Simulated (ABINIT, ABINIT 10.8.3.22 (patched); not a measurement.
## How slowly RPA converges: CsCaH3 (Pm-3m)

Wanted: RPA correlation energy of CsCaH3 (Pm-3m), with cost.

Method: LDA and many-body steps on it, plane waves, in ABINIT 10.8.3.22 (patched build).

## Step 1: The starting structure

Symmetry: Pm-3m, No. 221, cubic system. The conventional cell has a = 4.621 Å, b = 4.621 Å, c = 4.621 Å, α = 90.00°, β = 90.00°, γ = 90.00°. Nearest to Cs lie 12 H at 3.27 Å. Nearest to Ca lie 6 H at 2.31 Å. Nearest to H lie 2 Ca at 2.31 Å and 8 H at 3.27 Å and 4 Cs at 3.27 Å. Farther neighbours are not listed.

The cell and positions are those that the Materials Project relaxed with its own functionals (PBE, PBE+U or r2SCAN), kept fixed. Spin-orbit coupling is left out unless a step names it.

## Step 2: Empty states on the mesh, 2×2×2 mesh, 335 bands

This step: ABINIT 10.8.3.22 (patched build); DFT, LDA, plane waves, norm-conserving pseudopotentials.

The sums over transitions need many empty states on a uniform mesh; this step solves for them.

File run.abi:

```
acell 3*1.0 Angstrom
rprim 
  4.621186000000 0.000000000000 0.000000000000
  0.000000000000 4.621186000000 0.000000000000
  0.000000000000 0.000000000000 4.621186000000
ntypat 3
znucl 55 20 1
natom 5
typat 1 2 3 3 3
xred 
  0.000000000000 0.000000000000 0.000000000000
  0.500000000000 0.500000000000 0.500000000000
  0.500000000000 0.000000000000 0.500000000000
  0.000000000000 0.500000000000 0.500000000000
  0.500000000000 0.500000000000 0.000000000000
pp_dirpath "pseudos"
pseudos "Cs.upf, Ca.upf, H.upf"
ecut 31
ngkpt 2 2 2
nshiftk 1
shiftk 0 0 0
kptopt 1
chksymbreak 0
iscf -2
irdden 1
istwfk *1
nband 335
nbdbuf 30
tolwfr 1e-09
nstep 60
prtvol 0
indata_prefix "in"
outdata_prefix "out"
tmpdata_prefix "tmp"
```

Started as:

```console
$ abinit run.abi > log
```

Numbers of over 12 decimals in the logs are rounded to 6 here.

Output:

```text
.Version 10.8.3.22 of ABINIT. v10.8.2 released Aug 2026.

 Symmetries : space group Pm -3 m (#221); Bravais cP (primitive cubic)
[... echo of the input left out ...]
== DATASET  1 ==================================================================
-   mpi_nproc: 1, omp_nthreads: -1 (-1 if OMP is not activated)

--- !DatasetInfo
iteration_state: {dtset: 1, }
dimensions: {natom: 5, nkpt: 4, mband: 335, nsppol: 1, nspinor: 1, nspden: 1, mpw: 5520, }
cutoff_energies: {ecut:  31.0, pawecutdg:  -1.0, }
electrons: {nelect:   2.20000000E+01, charge:   0.00000000E+00, occopt:   1.00000000E+00, tsmear:   1.00000000E-02, }

 Real(R)+Recip(G) space primitive vectors, cartesian coordinates (Bohr,Bohr^-1):
 R(1)=  8.7327759  0.0000000  0.0000000  G(1)=  0.1145111  0.0000000  0.0000000
 R(2)=  0.0000000  8.7327759  0.0000000  G(2)=  0.0000000  0.1145111  0.0000000
 R(3)=  0.0000000  0.0000000  8.7327759  G(3)=  0.0000000  0.0000000  0.1145111
 Unit cell volume ucvol=  6.6597350E+02 bohr^3
 Angles (23,13,12)=  9.00000000E+01  9.00000000E+01  9.00000000E+01 degrees

 getcut: wavevector=  0.0000  0.0000  0.0000  ngfft=  45  45  45
         ecut(hartree)=     31.000   => boxcut(ratio)=   2.01027

--- Pseudopotential description ------------------------------------------------
- Cs Generated using ONCVPSP code by D. R. Hamann
- 55.00000   9.00000  201201                  znucl, zion, pspdat
12 -1012 3 -1 2328                            pspcod,pspxc,lmax,lloc,mmax
     nproj     2     2     2     2
  pspatm : epsatm=   21.68725381
         --- l  ekb(1:nproj) -->
             0    6.247599    0.778427
             1    6.343167    0.797067
             2    3.778962    0.917083
[...]
pspatm: atomic psp has been read  and splines computed

- Ca Generated using ONCVPSP code by D. R. Hamann
- 20.00000  10.00000  180309                  znucl, zion, pspdat
12 -1012 2 -1 1724                            pspcod,pspxc,lmax,lloc,mmax
     nproj     2     2     2     0
  pspatm : epsatm=   12.51424511
         --- l  ekb(1:nproj) -->
[...]
pspatm: atomic psp has been read  and splines computed

- H Generated using ONCVPSP code by D. R. Hamann
-  1.00000   1.00000  180309                  znucl, zion, pspdat
12 -1012 1 -1 1180                            pspcod,pspxc,lmax,lloc,mmax
     nproj     2     1     0     0
  pspatm : epsatm=    0.35439867
         --- l  ekb(1:nproj) -->
[...]
1   -0.275071
 pspatm: atomic psp has been read  and splines computed

--------------------------------------------------------------------------------

================================================================================
 prteigrs : about to open file out_EIG
 Non-SCF case, kpt    1 (  0.00000  0.00000  0.00000), residuals and eigenvalues=
  7.18E-10  1.45E-10  4.46E-11  6.98E-11  7.44E-10  2.11E-10  2.66E-10  7.23E-10
[...]
1.99E-10  4.24E-10  7.29E-10  4.26E-11  5.07E-11  9.50E-10  2.97E-10  8.08E-11
[...]
1.73E-06  3.67E-06  4.08E-05  1.55E-04  4.94E-04  2.82E-05  1.28E-05
 -1.3692E+00 -6.9136E-01 -6.7998E-01 -6.7998E-01 -6.7998E-01 -2.0090E-01
 -2.0090E-01 -2.0090E-01 -5.1918E-02  2.6672E-02  2.6672E-02  2.4832E-01
  2.4832E-01  2.4832E-01  2.8335E-01  2.8335E-01  3.1159E-01  3.1159E-01
[...]
4.3322E+00  4.3322E+00  4.3469E+00  4.3469E+00  4.3469E+00  4.3481E+00
  4.3481E+00  4.3481E+00  4.3536E+00  4.3536E+00  4.3536E+00  4.3640E+00
  4.4002E+00  4.4006E+00  4.4036E+00  4.4231E+00  4.4236E+00
 prteigrs : prtvol=0 or 1, do not print more k-points.

--- !ResultsGS
iteration_state: {dtset: 1, }
comment   : Summary of ground state results
lattice_vectors:
- [  8.7327759,   0.0000000,   0.0000000, ]
- [  0.0000000,   8.7327759,   0.0000000, ]
- [  0.0000000,   0.0000000,   8.7327759, ]
lattice_lengths: [   8.73278,    8.73278,    8.73278, ]
lattice_angles: [ 90.000,  90.000,  90.000, ] # degrees, (23, 13, 12)
lattice_volume:   6.6597350E+02
convergence: {deltae:  0.000E+00, res2:  0.000E+00, residm:  9.976E-10, diffor:  0.000E+00, }
etotal    :  -6.39152226E+01
entropy   :   0.00000000E+00
fermie    :   5.12095198E-02
cartesian_stress_tensor: null
pressure_GPa: null
xred      :
- [  0.0000E+00,   0.0000E+00,   0.0000E+00, Cs]
- [  5.0000E-01,   5.0000E-01,   5.0000E-01, Ca]
- [  5.0000E-01,   0.0000E+00,   5.0000E-01,  H]
- [  0.0000E+00,   5.0000E-01,   5.0000E-01,  H]
- [  5.0000E-01,   5.0000E-01,   0.0000E+00,  H]
cartesian_forces: null
force_length_stats: {min: null, max: null, mean: null, }

 Integrated electronic density in atomic spheres:
 ------------------------------------------------
 Atom  Sphere_radius  Integrated_density
[...]
================================================================================

 ----iterations are completed or convergence reached----

 Mean square residual over all n,k,spin=   29.948E-11; max=  99.763E-11
 reduced coordinates (array xred) for    5 atoms
[...]
0.000000000000      0.500000000000      0.500000000000
       0.500000000000      0.500000000000      0.000000000000

 cartesian coordinates (angstrom) at end:
    1      0.000000     0.000000     0.000000
    2      2.310593     2.310593     2.310593
    3      2.310593     0.000000     2.310593
    4      0.000000     2.310593     2.310593
    5      2.310593     2.310593     0.000000
 length scales=  1.889726125908  1.889726125908  1.889726125908 bohr
              =  1.000000000000  1.000000000000  1.000000000000 angstroms
 prteigrs : about to open file out_EIG
 Eigenvalues (hartree) for nkpt=   4  k points:
 kpt#   1, nband=335, wtk=  0.12500, kpt=  0.0000  0.0000  0.0000 (reduced coord)
[...]
4.29248    4.29248    4.29501    4.29501    4.29501    4.29764    4.33220    4.33220
   4.34687    4.34687    4.34688    4.34813    4.34813    4.34814    4.35360    4.35360
   4.35360    4.36402    4.40023    4.40061    4.40358    4.42306    4.42361
 prteigrs : prtvol=0 or 1, do not print more k-points.

== END DATASET(S) ==============================================================
================================================================================

 -outvars: echo values of variables after computation  --------
            nband         335
             nkpt           4
          spgroup         221
 [... the other variables as echoed above ...]

 Calculation completed.
```

It took 5.8 min on 1 MPI rank of Arm Neoverse V2, shared host; peak memory 0.22 GiB.

This step gave:

- gap: 2.810 eV
- k of the valence top: 0.5, 0.5, 0
- k of the conduction bottom: 0.5, 0.5, 0
- least direct gap: 2.810 eV
- k points computed: 4
- lowest point of the top converged band, above the valence top: 110.6211 eV

On this mesh the gap is 2.810 eV.

The density comes from a self-consistent run that is not shown.

## Step 3: RPA energy: 2×2×2 mesh, 59 bands, screening to 43.5 eV

The RPA dielectric matrix is built and inverted for each q.

This step: RPA screening on LDA, plane waves, norm-conserving pseudopotentials.

Changes to run.abi since step 2:

```diff
@@ -23,10 +23,15 @@
 chksymbreak 0
-iscf -2
-irdden 1
 istwfk *1
-nband 335
-nbdbuf 30
-tolwfr 1e-09
-nstep 60
-prtvol 0
+occopt 1
+irdwfk 1
+optdriver 3
+nband 59
+ecuteps 1.6
+inclvkb 2
+awtr 1
+symchi 1
+gwcalctyp 1
+nfreqre 0
+nfreqim 8
+gwrpacorr 1
 indata_prefix "in"
```

Started as:

```console
$ abinit run.abi > log
```

Output:

```text
.Version 10.8.3.22 of ABINIT. v10.8.2 released Aug 2026.

 Symmetries : space group Pm -3 m (#221); Bravais cP (primitive cubic)
[... echo of the input left out ...]
== DATASET  1 ==================================================================
-   mpi_nproc: 1, omp_nthreads: -1 (-1 if OMP is not activated)

--- !DatasetInfo
iteration_state: {dtset: 1, }
dimensions: {natom: 5, nkpt: 4, mband: 59, nsppol: 1, nspinor: 1, nspden: 1, mpw: 5520, }
cutoff_energies: {ecut:  31.0, pawecutdg:  -1.0, }
electrons: {nelect:   2.20000000E+01, charge:   0.00000000E+00, occopt:   1.00000000E+00, tsmear:   1.00000000E-02, }

 SCREENING: Calculation of the susceptibility and dielectric matrices

 Based on a program developped by R.W. Godby, V. Olevano, G. Onida, and L. Reining.
 Incorporated in ABINIT by V. Olevano, G.-M. Rignanese, and M. Torrent.
.Using double precision arithmetic ; gwpc =  8

[... cell and pseudopotentials left out ...]
--------------------------------------------------------------------------------

 ==== K-mesh for the wavefunctions ====
 Number of points in the irreducible wedge :     4
[... list of points left out ...]
 Together with 48 symmetry operations and time-reversal symmetry
 yields     8 points in the full Brillouin Zone.

 ==== Q-mesh for the screening function ====
 Number of points in the irreducible wedge :     4
[... list of points left out ...]
 Together with 48 symmetry operations and time-reversal symmetry
 yields     8 points in the full Brillouin Zone.

 setmesh: FFT mesh size selected  =    27x   27x   27
          total number of points  =        19683

 vcoul_init : cutoff-mode = AUXILIARY_FUNCTION
 q-points for optical limit:   1
     1)      0.000010    0.000020    0.000030

- screening: taking advantage of time-reversal symmetry
- Maximum band index for partially occupied states nbvw = 11
- Remaining bands to be divided among processors   nbcw = 48
- Number of bands treated by each node ~48

 Number of electrons calculated from density =   22.0000; Expected =   22.0000
 average of density, n =  0.033034
 r_s =    1.9334
 omega_plasma =   17.5323 [eV]

 calculating chi0 at frequencies [eV] :
  1    0.000000E+00    0.000000E+00
  2    0.000000E+00    1.343289E+03
  3    0.000000E+00    2.404413E+02
[...]
8    0.000000E+00    3.079585E+00
  9    0.000000E+00    5.512287E-01

--------------------------------------------------------------------------------
  q-point number  1        q = ( 0.000000, 0.000000, 0.000000) [r.l.u.]
--------------------------------------------------------------------------------
[... chi0 elements left out ...]
  [... further frequencies ...]

 For q-point:  0.000010 0.000020 0.000030
  dielectric constant =   4.3506
  dielectric constant without local fields =   4.8891

  Average fulfillment of the sum rule on Im[epsilon] for q-point    1 :     60.67  [%]
[... wings left out ...]
  q-point number  2        q = ( 0.500000, 0.000000, 0.000000) [r.l.u.]
--------------------------------------------------------------------------------
[... chi0 elements left out ...]
  [... further frequencies ...]

  Average fulfillment of the sum rule on Im[epsilon] for q-point    2 :     71.78  [%]

 [... 2 further q-points ...]
```

Elapsed: 10 s, on 1 MPI rank; peak memory 0.21 GiB.

This step gave:

```yaml
eps_infinity_with_local_fields_on_this_mesh_along_the_program_s_q_direction: 4.351
the_same_without_local_fields: 4.889
plasma_frequency: 17.53 eV
plane_waves_in_the_screening_matrix: 81
rpa_correlation_energy: -11.77 eV
```

Local fields lower ε∞ by 11 %. On a Γ-centred mesh this coarse the value itself is usually too large, while a short band sum pulls it down.

## Step 4: RPA energy: 2×2×2 mesh, 115 bands, screening to 70.7 eV

Changes to run.abi since step 3:

```diff
@@ -27,4 +27,4 @@
 optdriver 3
-nband 59
-ecuteps 1.6
+nband 115
+ecuteps 2.6
 inclvkb 2
```

Started as:

```console
$ abinit run.abi > log
```

Output:

```text
.Version 10.8.3.22 of ABINIT. v10.8.2 released Aug 2026.

 Symmetries : space group Pm -3 m (#221); Bravais cP (primitive cubic)
[... echo of the input left out ...]
== DATASET  1 ==================================================================
-   mpi_nproc: 1, omp_nthreads: -1 (-1 if OMP is not activated)

--- !DatasetInfo
iteration_state: {dtset: 1, }
dimensions: {natom: 5, nkpt: 4, mband: 115, nsppol: 1, nspinor: 1, nspden: 1, mpw: 5520, }
cutoff_energies: {ecut:  31.0, pawecutdg:  -1.0, }
electrons: {nelect:   2.20000000E+01, charge:   0.00000000E+00, occopt:   1.00000000E+00, tsmear:   1.00000000E-02, }

 SCREENING: Calculation of the susceptibility and dielectric matrices

 Based on a program developped by R.W. Godby, V. Olevano, G. Onida, and L. Reining.
 Incorporated in ABINIT by V. Olevano, G.-M. Rignanese, and M. Torrent.
.Using double precision arithmetic ; gwpc =  8

[... cell and pseudopotentials left out ...]
--------------------------------------------------------------------------------

 ==== K-mesh for the wavefunctions ====
 Number of points in the irreducible wedge :     4
[...]
- Number of bands treated by each node ~104

 Number of electrons calculated from density =   22.0000; Expected =   22.0000
 average of density, n =  0.033034
 r_s =    1.9334
 omega_plasma =   17.5323 [eV]

 calculating chi0 at frequencies [eV] :
  1    0.000000E+00    0.000000E+00
  2    0.000000E+00    1.343289E+03
  3    0.000000E+00    2.404413E+02
[...]
8    0.000000E+00    3.079585E+00
  9    0.000000E+00    5.512287E-01

--------------------------------------------------------------------------------
  q-point number  1        q = ( 0.000000, 0.000000, 0.000000) [r.l.u.]
--------------------------------------------------------------------------------
[... chi0 elements left out ...]
  [... further frequencies ...]

 For q-point:  0.000010 0.000020 0.000030
  dielectric constant =   4.3462
  dielectric constant without local fields =   4.8946

  Average fulfillment of the sum rule on Im[epsilon] for q-point    1 :     76.60  [%]
[... wings left out ...]
  q-point number  2        q = ( 0.500000, 0.000000, 0.000000) [r.l.u.]
--------------------------------------------------------------------------------
[... chi0 elements left out ...]
  [... further frequencies ...]

  Average fulfillment of the sum rule on Im[epsilon] for q-point    2 :     82.59  [%]

 [... 2 further q-points ...]
```

Elapsed: 23 s, on 1 MPI rank; peak memory 0.35 GiB.

Numbers from this step:

- ε∞ with local fields, on this mesh, along the program's q direction: 4.346
- the same without local fields: 4.895
- plasma frequency: 17.53 eV
- plane waves in the screening matrix: 147
- RPA correlation energy: -17.05 eV

[end of part 1 of 2]

[Paths, hosts, dates, memory and timing lines, banners, echoed tables and standing remarks are left out of the program output.]

[Logs are printed without paths, hosts, clocks, repeated set-up lines and the standing remarks that a program may print on its own settings, such as how far it seeks lower states.]

[Runs of the session that timed out or met a known fault of the program may be left out.]

[Hosts, paths, dates, database ids (printed as entryN), source tags and the programs' standing remarks are cut or masked in the printed files.]

[G0W0 gaps are taken among the corrected bands and points alone; a level outside them can change the order at an edge.]

[Where the unnamed code stands beside ABINIT at settings called matched, ABINIT's density can come from a denser mesh and the files from another edition; pairs whose starting gaps differed by over 0.03 eV were left out, so agreement reads better than it is.]
